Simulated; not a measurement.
## SiSe2 (model structure): convergence and level of theory in optics

Aim: to see which settings the spectrum of SiSe2 (model structure) depends on, and what each costs. The cell was made here by substitution or stacking, whether or not such a phase is known.

Method: DFT, PBE, plane-wave PAW, default files, scalar-relativistic, independent-particle optical response without local fields.

Report form: the programs' logs are mostly left out.

### 1. Starting point

The cell holds 3 atoms: 2 Se and 1 Si. Cell: a = 3.558 Å, b = 3.558 Å, c = 29.505 Å, α = 90.0°, β = 90.0°, γ = 120.0°. All Sn replaced by Si in a single layer of SnSe2. Vacuum lies along c. The height across the vacuum is the one that the program set for its solve, not the one typed.

### 2. Relaxation

Spectra hang on bond lengths, so the cell is first brought to its minimum.

This step: DFT, PBE, plane-wave PAW, default files, scalar-relativistic, relaxation.

File input.yaml:

```yaml
crystal:
  lattice:
    - [3.55760369, 0.0, 0.0]
    - [-1.77880185, 3.08097517, 0.0]
    - [0.0, 0.0, 19.055728]
  atoms:
    - { symbol: Se, position: [0.33333333, 0.66666667, 0.42515242] }
    - { symbol: Se, position: [0.66666667, 0.33333333, 0.57484758] }
    - { symbol: Si, position: [0.0, 0.0, 0.5] }
  periodic: [true, true, false]
kpoints:
  mp_grid: { grid: [9, 9, 1] }
scf:
  occupations: { method: fermi_dirac, width: 0.05 }
hamiltonian:
  xc: pbe
  pseudopotentials: { kind: paw }
output:
  forces: true
  stress: true
relax:
  f_tol: 0.02
  max_steps: 50
  cell: {}
```

Started as:

```
$ dft run input.yaml --threads 4 --pin off --max-ram 8192MiB --backend cpu --events-out ev --progress --plain --runs-dir out
```

It took 6.1 s on 4 threads of Arm Neoverse V2, shared host; peak memory 0.59 GiB.

With the open boundary the program solves in a cell lengthened to 29.5 Å along the normal; volumes below are of that cell.

The steps of the relaxation:

```csv
step,energy less that of the first step (eV),largest force component (eV/Å),volume (Å³)
1,0.0000,0.0013,323.40
2,-0.0080,0.2915,313.42
3,0.0170,0.5798,308.12
4,-0.0147,0.0084,314.79
5,-0.0148,0.0004,314.46
6*,-0.0146,0.0004,314.46
```

Relaxation steps marked * repeat the geometry before them on a plane-wave basis chosen anew for their cell, so energy and pressure can jump there. Relaxation step 3 was tried and not accepted.

The run keeps the 12 symmetry operations that it works with, so distortions that break them were not tested.

```
cell as run  before  after  change
      a (Å)   3.558  3.508  -1.4 %
      b (Å)   3.558  3.508  -1.4 %
```

The atoms that moved most (Å, along periodic axes as changes of fractional coordinates times the final cell, across vacuum about the mean position):

| atom | dx | dy | dz | length |
| --- | --- | --- | --- | --- |
| Se2 | 0.000 | 0.000 | 0.010 | 0.010 |
| Se1 | 0.000 | 0.000 | -0.010 | 0.010 |

The relaxed structure:

```xyz
3
Lattice="3.5081 0.0000 0.0000 -1.7540 3.0381 0.0000 0.0000 0.0000 29.5051" Properties=species:S:1:pos:R:3
Se    0.0000    2.0254    8.0913
Se    1.7540    1.0127   10.9644
Si    0.0000    0.0000    9.5279
```

The relaxation ends with a largest force component of 4.1e-4 eV/Å.

### 3. Spectrum

With the density converged, the vertical transitions are summed over the zone.

This step: DFT, PBE, plane-wave PAW, default files, scalar-relativistic, independent-particle optical response without local fields.

File input.yaml:

```yaml
crystal:
  lattice:
    - [3.5080771663, 2.8e-09, 0.0]
    - [-1.7540385856, 3.0380839431, 0.0]
    - [0.0, 0.0, 17.87]
  atoms:
    - { symbol: Se, position: [0.3333333333, 0.6666666667, 0.4196111116] }
    - { symbol: Se, position: [0.6666666667, 0.3333333333, 0.5803888884] }
    - { symbol: Si, position: [0.0, 0.0, 0.5] }
kpoints:
  mp_grid: { grid: [9, 9, 1] }
scf:
  occupations: { method: fixed }
hamiltonian:
  xc: pbe
  pseudopotentials: { kind: paw }
output:
  optics:
    e_range: [0, 20]
    de: 0.05
    sigma: 0.05
    nscf_kmesh: { grid: [15, 15, 1] }
    bands: { spectra_wanted_up_to: 20 }
```

Elapsed: 17 s, on 4 threads; peak memory 1.1 GiB; 64 s of CPU time.

Read-outs, printed or worked out from the files:

| Property | Result |
| --- | --- |
| static polarisability along x | 5.177 Å |
| onset (0.5 % absorbance, or the direct gap if higher) | 1.357 eV |
| strongest absorbance peak | 4.900 eV |
| peak absorbance | 30.12 % |
| least direct gap on the mesh | 1.108 eV |
| bands summed | 79 |
| spectra valid up to | 25.82 eV |
| program's estimate of the k-sum error in Im epsilon | 0.1 % |
| electrons in the f-sum | 16.23 |

The absorbance of the free sheet, E ∥ x or y has structure finer than the step of the table below, so its rows give means over 1 eV, whole bins alone (the curve runs from 0 to 20 eV). Peaks (eV: height): 3.0: 8.34, 4.1: 24.7, 4.9: 30.1, 6.7: 18.9, 7.8: 13.2.

Absorbance of the free sheet, E ∥ x or y against photon energy; means over each step:

photon energy (eV), absorbance of the free sheet, E ∥ x or y (%) and a bar:
```
        1        0.2 
        2        1.4 ##
        3        6.3 #########
        4       18.2 ###########################
        5       20.3 ##############################
        6       17.8 ##########################
        7       12.3 ##################
        8       10.8 ################
        9        8.5 ############
       10        4.8 #######
       11        4.3 ######
       12        4.7 #######
       13        3.8 #####
       14        3.7 #####
       15        2.4 ###
       16        2.2 ###
       17        2.0 ###
       18        1.8 ##
       19        1.6 ##
```

### 4. Spin-orbit coupling

Spin-orbit coupling splits p, d and f bands, most on heavy atoms, and doubles the states to solve for.

This step: DFT, PBE, plane-wave PAW, default files, with spin-orbit coupling, independent-particle optical response without local fields.

Changes to input.yaml since step 3:

```diff
@@ -15,3 +15,6 @@
   xc: pbe
-  pseudopotentials: { kind: paw }
+  pseudopotentials: { kind: paw_fr }
+magnetization:
+  noncollinear: true
+  spin_orbit: true
 output:
```

The job ended after 3.1 min (4 threads; peak memory 2.1 GiB).

Read-outs, printed or worked out from the files:

```
static polarisability along x                         : 5.203 Å
onset (0.5 % absorbance, or the direct gap if higher) : 1.311 eV
strongest absorbance peak                             : 4.876 eV
peak absorbance                                       : 29.47 %
least direct gap on the mesh                          : 1.095 eV
bands summed                                          : 158
spectra valid up to                                   : 25.68 eV
electrons in the f-sum                                : 16.22
```

The absorbance of the free sheet has structure finer than the step of the table below, so its rows give means over 0.5 eV, whole bins alone (the curve runs from 0 to 20 eV). Peaks (eV: height): base run 3.05: 8.34, 4.10: 24.7, 4.90: 30.1, 6.70: 18.9, 7.75: 13.2; spin-orbit coupling 3.05: 8.39, 4.10: 24.1, 4.90: 29.0, 6.05: 21.0, 7.55: 12.9.

The runs together. The absorbance of the free sheet by photon energy; means over each step:

| photon energy (eV) | base run (%) | spin-orbit coupling (%) |
| --- | --- | --- |
| 0.5 | 0 | 0 |
| 1.0 | 0.0660 | 0.0845 |
| 1.5 | 0.692 | 0.701 |
| 2.0 | 1.61 | 1.66 |
| 2.5 | 2.47 | 2.74 |
| 3.0 | 5.84 | 5.91 |
| 3.5 | 13.1 | 13.2 |
| 4.0 | 21.2 | 20.9 |
| 4.5 | 15.7 | 15.7 |
| 5.0 | 22.8 | 22.7 |
| 5.5 | 18.4 | 18.5 |
| 6.0 | 19.0 | 18.8 |
| 6.5 | 16.4 | 16.2 |
| 7.0 | 11.7 | 11.9 |
| 7.5 | 10.4 | 10.4 |
| 8.0 | 10.7 | 10.8 |
| 8.5 | 9.68 | 9.66 |
| 9.0 | 8.56 | 8.49 |
| 9.5 | 6.61 | 6.64 |
| 10.0 | 4.64 | 4.71 |
| 10.5 | 3.87 | 3.92 |
| 11.0 | 4.55 | 4.51 |
| 11.5 | 4.73 | 4.74 |
| 12.0 | 4.74 | 4.73 |
| 12.5 | 4.22 | 4.22 |
| 13.0 | 3.75 | 3.77 |
| 13.5 | 3.79 | 3.82 |
| 14.0 | 3.98 | 3.96 |
| 14.5 | 3.13 | 3.14 |
| 15.0 | 2.25 | 2.27 |
| 15.5 | 2.22 | 2.23 |
| 16.0 | 2.33 | 2.31 |
| 16.5 | 2.09 | 2.11 |
| 17.0 | 1.96 | 1.96 |
| 17.5 | 1.82 | 1.82 |
| 18.0 | 1.79 | 1.79 |
| 18.5 | 1.75 | 1.76 |
| 19.0 | 1.65 | 1.65 |
| 19.5 | 1.44 | 1.44 |

The static polarisability goes from 5.18 to 5.20 Å, the least direct gap goes from 1.11 to 1.10 eV, the onset goes from 1.36 to 1.31 eV and the strongest peak goes from 4.90 to 4.88 eV, at 11 times the base run's time.

### 5. Line width, 0.3 eV

The broadening is typed; it stands in for lifetimes and for the finite mesh, and it sets peak heights.

This step: DFT, PBE, plane-wave PAW, default files, scalar-relativistic, independent-particle optical response without local fields.

Changes to input.yaml since step 4:

```diff
@@ -15,6 +15,3 @@
   xc: pbe
-  pseudopotentials: { kind: paw_fr }
-magnetization:
-  noncollinear: true
-  spin_orbit: true
+  pseudopotentials: { kind: paw }
 output:
@@ -23,3 +20,3 @@
     de: 0.05
-    sigma: 0.05
+    sigma: 0.3
     nscf_kmesh: { grid: [15, 15, 1] }
```

The job ended after 16 s (4 threads; peak memory 1.1 GiB).

Numbers from this step:

* static polarisability along x: 5.195 Å
* onset (0.5 % absorbance, or the direct gap if higher): 1.387 eV
* strongest absorbance peak: 4.981 eV
* peak absorbance: 22.29 %
* least direct gap on the mesh: 1.108 eV
* bands summed: 83
* spectra valid up to: 26.33 eV
* program's estimate of the k-sum error in Im epsilon: 0.07 %
* electrons in the f-sum: 16.32

The absorbance of the free sheet has structure finer than the step of the table below, so its rows give means over 1 eV, whole bins alone (the curve runs from 0 to 20 eV). Peaks (eV: height): base run 3.0: 8.34, 4.1: 24.7, 4.9: 30.1, 6.7: 18.9, 7.8: 13.2; line width, 0.3 eV 4.0: 20.4, 5.0: 22.3.

The runs together. The absorbance of the free sheet by photon energy; means over each step:

| photon energy (eV) | base run (%) | line width, 0.3 eV (%) |
| --- | --- | --- |
| 1 | 0.161 | 0.175 |
| 2 | 1.45 | 1.52 |
| 3 | 6.30 | 6.60 |
| 4 | 18.2 | 18.2 |
| 5 | 20.3 | 20.3 |
| 6 | 17.8 | 18.1 |
| 7 | 12.3 | 12.7 |
| 8 | 10.8 | 10.6 |
| 9 | 8.52 | 8.44 |
| 10 | 4.84 | 4.94 |
| 11 | 4.35 | 4.38 |
| 12 | 4.71 | 4.66 |
| 13 | 3.83 | 3.87 |
| 14 | 3.74 | 3.72 |
| 15 | 2.41 | 2.46 |
| 16 | 2.22 | 2.23 |
| 17 | 1.96 | 1.96 |
| 18 | 1.80 | 1.79 |
| 19 | 1.63 | 1.63 |

The static polarisability goes from 5.18 to 5.19 Å, the least direct gap stays at 1.11 eV, the onset goes from 1.36 to 1.39 eV and the strongest peak goes from 4.90 to 4.98 eV, at about the same cost.

### 6. A changed input

In this try the input is made faulty on purpose, to show what that does.

Changes to input.yaml since step 5:

```diff
@@ -13,2 +13,3 @@
   occupations: { method: fixed }
+  max_iter: 60
 hamiltonian:
@@ -20,3 +21,3 @@
     de: 0.05
-    sigma: 0.3
+    sigma: "100 fs"
     nscf_kmesh: { grid: [15, 15, 1] }
```

Elapsed: 0.02 s, on 4 threads; peak memory 0.023 GiB.

The run ended with an error.

The program's message: “Error: YAML parse error: error: line 22 column 12: expected [energy], got [time] (`fs`)”

The change that led to it: output.optics.sigma = "100 fs".

The cure is to go back to the base run's input.

### 7. Open boundary along the normal

Images of the sheet along the normal can still act on each other, so their distance or their coupling is changed.

Changes to input.yaml since step 6:

```diff
@@ -9,2 +9,3 @@
     - { symbol: Si, position: [0.0, 0.0, 0.5] }
+  periodic: [true, true, false]
 kpoints:
@@ -13,3 +14,2 @@
   occupations: { method: fixed }
-  max_iter: 60
 hamiltonian:
@@ -21,3 +21,3 @@
     de: 0.05
-    sigma: "100 fs"
+    sigma: 0.05
     nscf_kmesh: { grid: [15, 15, 1] }
```

Elapsed: 40 s, on 4 threads; peak memory 1.4 GiB.

Numbers from this step:

```
static polarisability along x                         : 5.176 Å
onset (0.5 % absorbance, or the direct gap if higher) : 1.356 eV
strongest absorbance peak                             : 4.900 eV
peak absorbance                                       : 30.12 %
bands summed                                          : 106
spectra valid up to                                   : 27.32 eV
program's estimate of the k-sum error in Im epsilon   : 0.1 %
electrons in the f-sum                                : 16.30
```

The absorbance of the free sheet has structure finer than the step of the table below, so its rows give means over 0.5 eV, whole bins alone (the curve runs from 0 to 20 eV). Peaks (eV: height): base run 3.05: 8.34, 4.10: 24.7, 4.90: 30.1, 6.70: 18.9, 7.75: 13.2; open boundary along the normal 3.05: 8.34, 4.10: 24.7, 4.90: 30.1, 6.70: 18.7, 7.75: 13.3.

The runs together. The absorbance of the free sheet by photon energy; means over each step:

| photon energy (eV) | base run (%) | open boundary along the normal (%) |
| --- | --- | --- |
| 0.5 | 0 | 0 |
| 1.0 | 0.0660 | 0.0660 |
| 1.5 | 0.692 | 0.692 |
| 2.0 | 1.61 | 1.61 |
| 2.5 | 2.47 | 2.46 |
| 3.0 | 5.84 | 5.84 |
| 3.5 | 13.1 | 13.1 |
| 4.0 | 21.2 | 21.2 |
| 4.5 | 15.7 | 15.7 |
| 5.0 | 22.8 | 22.8 |
| 5.5 | 18.4 | 18.4 |
| 6.0 | 19.0 | 19.0 |
| 6.5 | 16.4 | 16.4 |
| 7.0 | 11.7 | 11.6 |
| 7.5 | 10.4 | 10.4 |
| 8.0 | 10.7 | 11.1 |
| 8.5 | 9.68 | 9.25 |
| 9.0 | 8.56 | 8.58 |
| 9.5 | 6.61 | 6.62 |
| 10.0 | 4.64 | 4.75 |
| 10.5 | 3.87 | 3.96 |
| 11.0 | 4.55 | 4.46 |
| 11.5 | 4.73 | 4.41 |
| 12.0 | 4.74 | 4.84 |
| 12.5 | 4.22 | 4.59 |
| 13.0 | 3.75 | 3.73 |
| 13.5 | 3.79 | 3.48 |
| 14.0 | 3.98 | 4.06 |
| 14.5 | 3.13 | 3.16 |
| 15.0 | 2.25 | 2.30 |
| 15.5 | 2.22 | 2.27 |
| 16.0 | 2.33 | 2.25 |
| 16.5 | 2.09 | 2.05 |
| 17.0 | 1.96 | 2.02 |
| 17.5 | 1.82 | 1.84 |
| 18.0 | 1.79 | 1.75 |
| 18.5 | 1.75 | 1.81 |
| 19.0 | 1.65 | 1.52 |
| 19.5 | 1.44 | 1.45 |

The static polarisability stays at 5.18 Å, the least direct gap stays at 1.11 eV, the onset stays at 1.36 eV and the strongest peak stays at 4.90 eV, at 2.4 times the base run's time.

### 8. Uniaxial strain, x +2.0 %

Deforming the cell changes overlaps and with them gaps and oscillator strengths.

input.yaml, the sections that differ from step 7:

```yaml
crystal:
  lattice:
    - [3.5782387097, 2.8e-09, 0.0]
    - [-1.7891193573, 3.0380839431, 0.0]
    - [0.0, 0.0, 17.87]
  atoms:
    - { symbol: Se, position: [0.3333333333, 0.6666666667, 0.4196111116] }
    - { symbol: Se, position: [0.6666666667, 0.3333333333, 0.5803888884] }
    - { symbol: Si, position: [0.0, 0.0, 0.5] }
output:
  optics:
    e_range: [0, 20]
    de: 0.05
    sigma: 0.05
    nscf_kmesh: { grid: [16, 16, 1] }
    bands: { spectra_wanted_up_to: 20 }
# kpoints, scf, hamiltonian: as in step 7
```

Wall time 37 s (4 threads); peak memory 1.4 GiB; 2.4 min of CPU time.

This step gave:

```
static polarisability along x                         : 5.248 Å
onset (0.5 % absorbance, or the direct gap if higher) : 1.364 eV
strongest absorbance peak                             : 4.839 eV
peak absorbance                                       : 30.15 %
least direct gap on the mesh                          : 1.071 eV
bands summed                                          : 80
spectra valid up to                                   : 26.18 eV
program's estimate of the k-sum error in Im epsilon   : 0.08 %
electrons in the f-sum                                : 16.22
```

The atoms keep their fractional positions in the strained cell; they aren't relaxed.

The static polarisability goes from 5.18 to 5.25 Å, the least direct gap goes from 1.11 to 1.07 eV, the onset stays at 1.36 eV and the strongest peak goes from 4.90 to 4.84 eV, at 2.2 times the base run's time.

### 9. Runs side by side

Missteps, static runs and runs along another axis are left out of this table.

Times are for 4 threads of Arm Neoverse V2, shared host. The runs compared:

| no. | run | onset (0.5 % absorbance, or the direct gap if higher) (eV) | static polarisability along x (Å) | least direct gap on the mesh (eV) | strongest absorbance peak (eV) | time | memory (GiB) |
| --- | --- | --- | --- | --- | --- | --- | --- |
| 1 | spectrum | 1.357 | 5.177 | 1.108 | 4.900 | 17 s | 1.1 |
| 2 | spin-orbit coupling | 1.311 | 5.203 | 1.095 | 4.876 | 3.1 min | 2.1 |
| 3 | line width, 0.3 eV | 1.387 | 5.195 | 1.108 | 4.981 | 16 s | 1.1 |
| 4 | open boundary along the normal | 1.356 | 5.176 | 1.108 | 4.900 | 40 s | 1.4 |
| 5 | uniaxial strain, x +2.0 % | 1.364 | 5.248 | 1.071 | 4.839 | 37 s | 1.4 |

### 10. Summary of results

```json
{
  "static polarisability along x": "5.18 Å",
  "onset (0.5 % absorbance, or the direct gap if higher)": "1.36 eV",
  "strongest absorbance peak": "4.90 eV",
  "peak absorbance": "30.1 %"
}
```

In words: The static polarisability, missteps apart, moves most in “uniaxial strain, x +2.0 %” (+1 %). It changes by under 1 % in “spin-orbit coupling”, “line width, 0.3 eV” and “open boundary along the normal”. In the base run the highest peak of the absorbance is 30.1 % of normally incident light, at 4.90 eV (E ∥ x, up to 20 eV). Across the runs of step 9 the onset (0.5 % absorbance, or the direct gap if higher) runs from 1.31 eV (spin-orbit coupling) to 1.39 eV (line width, 0.3 eV), while the wall time spans a factor of 12. Excitons and phonon-assisted transitions are missing, and so are local fields; PBE gaps are as a rule too small, which pulls the onset down and the polarisability up. In the base run ε includes the program's bounded estimate of what the bands above those summed add. In the base run the cell is 17.9 Å high, and the in-plane polarisability is (ε − 1) times that height over 4π; a run in another cell uses its own height.

[Logs are printed without paths, hosts, clocks, repeated set-up lines and the standing remarks that a program may print on its own settings, such as how far it seeks lower states.]

[Hosts, paths, dates, database ids (printed as entryN), source tags and the programs' standing remarks are cut or masked in the printed files.]
